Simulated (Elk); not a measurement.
**Which kernel shows the exciton? All-electron spectra of Li2O (Fm-3m)**

Wanted: ε₂ and ε(0) of Li2O (Fm-3m) at five levels, with cost.

Calculated with Elk 11.2.3 (patched build); PBE with a scissors shift, linear response and BSE, all-electron APW+lo.

This is a report of a sequence of runs, with most program output left out.

### 1. Set-up

It takes space group Fm-3m (No. 225, cubic). Conventional cell: a = 4.610 Å, b = 4.610 Å, c = 4.610 Å, α = 90.00°, β = 90.00°, γ = 90.00°. Nearest to Li lie 4 O at 2.00 Å. Nearest to O lie 8 Li at 2.00 Å. Farther neighbours and most contacts between anions are not listed.

The cell and positions come from the Crystallography Open Database and are kept as given unless a step says otherwise.

### 2. Ground state

The input, elk.in:

```
tasks
  0

xctype
  20

rgkmax
  8.5

gmaxvr
  18.0

lmaxapw
  10

lmaxo
  8

nxlo
  2

lorbcnd
  .true.

autolinengy
  .true.

tshift
  .false.

ngridk
  8 8 8

swidth
  0.0005

maxscl
  80

sppath
  './'

avec
  -0.0000000000 4.3558187173 4.3558187173
  4.3558187173 0.0000000000 4.3558187173
  4.3558187173 4.3558187173 -0.0000000000

atoms
  2
  'Li.in'
  2
  0.2500000000 0.2500000000 0.2500000000
  0.7500000000 0.7500000000 0.7500000000
  'O.in'
  1
  0.0000000000 0.0000000000 0.0000000000
```

The run is started by

```console
$ OMP_NUM_THREADS=4 elk > log
```

It took 17 s on 4 threads of Arm Neoverse V1, shared host; peak memory 0.15 GiB; 58 s of CPU time.

Gap 5.00 eV, least direct gap 5.31 eV on this mesh.

### 3. TB09 potential

The TB09 potential is fitted to give wider gaps than a GGA at the cost of a density functional; the difference of the two least direct gaps sets the scissors shift.

elk.in, as its differences from that of step 2:

```diff
@@ -4,3 +4,3 @@
 xctype
-  20
+  100 208 12
 
@@ -18,9 +18,3 @@
 
-nxlo
-  2
-
 lorbcnd
-  .true.
-
-autolinengy
   .true.
@@ -37,3 +31,12 @@
 maxscl
-  80
+  35
+
+mixtype
+  3
+
+epspot
+  1.e-5
+
+epsengy
+  1.0
```

The run is started by

```console
$ OMP_NUM_THREADS=4 elk > log
```

The job ended after 45 s (4 threads; peak memory 0.15 GiB).

Gap 7.54 eV, least direct gap 7.54 eV on this mesh. The potential's own target was not met, but the gap had settled. The shift taken is 2.239 eV.

### 4. Shifted mesh for spectra

Spectra converge faster on a mesh shifted off the symmetry points, so the states are solved again there.

elk.in, as its differences from that of step 3:

```diff
@@ -4,3 +4,3 @@
 xctype
-  100 208 12
+  20
 
@@ -18,3 +18,9 @@
 
+nxlo
+  2
+
 lorbcnd
+  .true.
+
+autolinengy
   .true.
@@ -25,3 +31,3 @@
 ngridk
-  8 8 8
+  4 4 4
 
@@ -31,12 +37,9 @@
 maxscl
-  35
+  80
 
-mixtype
-  3
+vkloff
+  0.05 0.15 0.25
 
-epspot
-  1.e-5
-
-epsengy
-  1.0
+nempty
+  10
```

The run is started by

```console
$ OMP_NUM_THREADS=4 elk > log
```

Elapsed: 34 s, on 4 threads; peak memory 0.17 GiB.

Gap 5.10 eV, least direct gap 5.41 eV on this mesh.

### 5. Independent particles

The simplest spectrum: a sum over transitions, no local fields.

elk.in, as its differences from that of step 4:

```diff
@@ -1,3 +1,4 @@
 tasks
-  0
+  120
+  121
 
@@ -33,8 +34,2 @@
 
-swidth
-  0.0005
-
-maxscl
-  80
-
 vkloff
@@ -44,2 +39,20 @@
   10
+
+swidth
+  0.00551
+
+scissor
+  0.08228
+
+gmaxrf
+  2.5
+
+wplot
+  330 100 0
+  0.0 0.6080
+
+optcomp
+  1 1
+  2 2
+  3 3
```

The run is started by

```console
$ OMP_NUM_THREADS=4 elk > log
```

Elapsed: 1.4 s, on 4 threads; peak memory 0.1 GiB; 4.6 s of CPU time.

ε(0) = 2.64, tallest peak 5.63 at 14.89 eV.

### 6. RPA with local fields

Local fields come in through the Hartree kernel.

elk.in, as its differences from that of step 5:

```diff
@@ -1,4 +1,3 @@
 tasks
-  120
-  121
+  320
 
@@ -47,3 +46,3 @@
 gmaxrf
-  2.5
+  1.5
 
@@ -57,2 +56,5 @@
   3 3
+
+fxctype
+  1
```

The run is started by

```console
$ OMP_NUM_THREADS=4 elk > log
```

Run time: 3.5 s. Hardware: 4 threads; peak memory 0.11 GiB; 13 s of CPU time.

ε(0) = 2.48, tallest peak 4.18 at 14.99 eV.

### 7. Bootstrap kernel

The bootstrap kernel is long-ranged and tied to the screening, and can bind an exciton.

elk.in, as its differences from that of step 6:

```diff
@@ -58,3 +58,3 @@
 fxctype
-  1
+  210
```

The run is started by

```console
$ OMP_NUM_THREADS=4 elk > log
```

Wall time 3.6 s (4 threads); peak memory 0.11 GiB; 13 s of CPU time.

ε(0) = 3.02, tallest peak 15.7 at 8.52 eV.

### 8. Adiabatic LDA kernel

A local kernel lacks the 1/q² term that binds excitons in a solid.

elk.in, as its differences from that of step 7:

```diff
@@ -58,3 +58,3 @@
 fxctype
-  210
+  3
```

The run is started by

```console
$ OMP_NUM_THREADS=4 elk > log
```

Wall time 4.2 s (4 threads); peak memory 0.11 GiB.

ε(0) = 2.54, tallest peak 4.63 at 14.99 eV.

### 9. Inverse dielectric matrix

The static inverse dielectric matrix screens the electron-hole attraction in the next steps.

elk.in, as its differences from that of step 8:

```diff
@@ -1,3 +1,3 @@
 tasks
-  320
+  180
 
@@ -46,3 +46,3 @@
 gmaxrf
-  1.5
+  2.5
 
@@ -56,5 +56,2 @@
   3 3
-
-fxctype
-  3
```

The run is started by

```console
$ OMP_NUM_THREADS=4 elk > log
```

Elapsed: 32 s, on 4 threads; peak memory 0.11 GiB.

### 10. BSE

Light makes an electron and a hole together. The Bethe-Salpeter equation adds their screened attraction and their exchange, in a window of bands around the gap.

elk.in, as its differences from that of step 9:

```diff
@@ -1,3 +1,5 @@
 tasks
-  180
+  185
+  186
+  187
 
@@ -57,2 +59,8 @@
 
+nvbse
+  4
+
+ncbse
+  4
+
 sppath
```

The run is started by

```console
$ OMP_NUM_THREADS=4 elk > log
```

Elapsed: 48 s, on 4 threads; peak memory 0.16 GiB.

ε(0) = 2.80, tallest peak 11.9 at 7.12 eV; lowest state 6.229 eV.

The ε₂, BSE has structure finer than the step of the table below, so its rows give means over 0.5 eV, whole bins alone (the curve runs from 0 to 16.5 eV). Peaks (eV: height): 6.27: 7.77, 7.12: 11.9, 8.52: 3.26, 11.23: 4.41, 12.63: 5.10, 13.44: 3.12.

Broadening 0.15 eV; scissors 2.24 eV from TB09; shifted mesh; transition window only; mean of xx, yy and zz. Limits: finite bands, cutoff and mesh; coarse k mesh; exciton not shown settled in the k mesh. Table of ε₂, BSE by photon energy; means over each step:

photon energy (eV), ε₂, BSE and a bar:
```
      0.5        0.0 
      1.0        0.0 
      1.5        0.0 
      2.0        0.0 
      2.5        0.0 
      3.0        0.0 
      3.5        0.1 
      4.0        0.1 
      4.5        0.1 
      5.0        0.2 #
      5.5        0.5 ##
      6.0        3.1 #############
      6.5        3.9 ################
      7.0        7.3 ##############################
      7.5        5.2 #####################
      8.0        1.9 ########
      8.5        2.8 ############
      9.0        2.0 ########
      9.5        1.0 ####
     10.0        0.6 ##
     10.5        0.7 ###
     11.0        2.0 ########
     11.5        2.7 ###########
     12.0        2.3 ##########
     12.5        3.5 ##############
     13.0        2.2 #########
     13.5        2.4 ##########
     14.0        0.9 ####
     14.5        0.8 ###
     15.0        0.9 ####
     15.5        0.6 ##
     16.0        0.4 ##
```

### 11. BSE, triplet (no exchange term)

elk.in, as its differences from that of step 10:

```diff
@@ -65,2 +65,5 @@
 
+hxbse
+  .false.
+
 sppath
```

The run is started by

```console
$ OMP_NUM_THREADS=4 elk > log
```

Wall time 34 s (4 threads); peak memory 0.14 GiB.

The lowest triplet lies at 6.050 eV; without spin-orbit coupling triplets are dark, so no spectrum is read.

### 12. BSE, no direct term

elk.in, as its differences from that of step 11:

```diff
@@ -65,3 +65,3 @@
 
-hxbse
+hdbse
   .false.
```

The run is started by

```console
$ OMP_NUM_THREADS=4 elk > log
```

Elapsed: 17 s, on 4 threads; peak memory 0.16 GiB.

ε(0) = 2.28, tallest peak 5.02 at 15.04 eV; lowest state 7.661 eV.

### 13. BSE, fewer transitions

elk.in, as its differences from that of step 12:

```diff
@@ -60,9 +60,6 @@
 nvbse
-  4
+  3
 
 ncbse
-  4
-
-hdbse
-  .false.
+  3
```

The run is started by

```console
$ OMP_NUM_THREADS=4 elk > log
```

Wall time 35 s (4 threads); peak memory 0.12 GiB.

ε(0) = 2.58, tallest peak 11.4 at 7.12 eV; lowest state 6.232 eV.

### 14. BSE, beyond Tamm-Dancoff

elk.in, as its differences from that of step 13:

```diff
@@ -60,6 +60,9 @@
 nvbse
-  3
+  4
 
 ncbse
-  3
+  4
+
+bsefull
+  .true.
```

The run is started by

```console
$ OMP_NUM_THREADS=4 elk > log
```

It took 1.8 min on 4 threads; peak memory 0.24 GiB.

ε(0) = 2.80, tallest peak 11.8 at 7.12 eV; lowest state 6.226 eV.

### 15. BSE, no conduction bands

elk.in, as its differences from that of step 14:

```diff
@@ -63,6 +63,3 @@
 ncbse
-  4
-
-bsefull
-  .true.
+  0
```

The run is started by

```console
$ OMP_NUM_THREADS=4 elk > log
```

Elapsed: 0.29 s, on 4 threads; peak memory 0.07 GiB.

The run stopped with an error after 0.29 s.

The program's words: Error(genidxbse): invalid number of valence or conduction transition states : 4 0

The fault put into this input: no conduction bands.

### 16. The spectra together

All on the shifted 4×4×4 mesh, broadened by 0.15 eV. Times are wall times on 4 threads of Arm Neoverse V1, shared host, good to a factor of about two. BSE times leave out the screening step.

```csv
level,ε(0),tallest peak (eV),height,lowest state (eV),binding (eV),time
independent particles,2.64,14.89,5.63,-,-,1.4 s
RPA with local fields,2.48,14.99,4.18,-,-,3.5 s
bootstrap kernel,3.02,8.52,15.7,-,-,3.6 s
adiabatic LDA kernel,2.54,14.99,4.63,-,-,4.2 s
BSE,2.80,7.12,11.9,6.229,1.418,48 s
"BSE, triplet (no exchange term)",-,-,-,6.050,1.597,34 s
"BSE, no direct term",2.28,15.04,5.02,7.661,-0.014,17 s
"BSE, fewer transitions",2.58,7.12,11.4,6.232,1.415,35 s
"BSE, beyond Tamm-Dancoff",2.80,7.12,11.8,6.226,1.422,1.8 min
```

### 17. Outcome

```json
{
 "PBE gap": "5.00 eV",
 "TB09 gap": "7.54 eV (loop not fully converged; the shift rests on it)",
 "lowest exciton, BSE": "6.23 eV (not settled in the k mesh)",
 "kernel nearest to BSE": "bootstrap kernel"
}
```

In words: Judged by the weight under ε₂ up to 1 eV above the direct gap, bootstrap kernel comes nearest to BSE (63 % of it); the others hold 12 % (independent particles), 11 % (adiabatic LDA kernel) and 11 % (RPA with local fields). BSE puts the lowest exciton at 6.23 eV, 1.42 eV under the least direct gap on this mesh; one mesh cell's Coulomb term is 1.42 eV, so the binding is not shown settled. Local fields lower ε(0) from 2.64 to 2.48. BSE gives 2.80 from its narrow window of bands, against 2.28 without the direct term. No kernel puts its tallest peak under the direct gap; smaller peaks under it are not judged by this test. The variant «triplet (no exchange term)» moves the lowest state by −0.179 eV. The variant «no direct term» moves the lowest state by +1.432 eV. The variant «fewer transitions» moves the lowest state by +0.003 eV. The variant «beyond Tamm-Dancoff» moves the lowest state by −0.004 eV. The mesh is coarse, so peak shapes are jagged and only trends between levels carry over. The shifted mesh breaks the symmetry, so axes that should agree can differ.

[Paths, hosts, dates, memory and timing lines, banners, echoed tables and standing remarks are left out of the program output.]

[Logs are printed without paths, hosts, clocks, repeated set-up lines and the standing remarks that a program may print on its own settings, such as how far it seeks lower states.]

[Runs of the session that timed out or met a known fault of the program may be left out.]

[Hosts, paths, dates, database ids (printed as entryN), source tags and the programs' standing remarks are cut or masked in the printed files.]
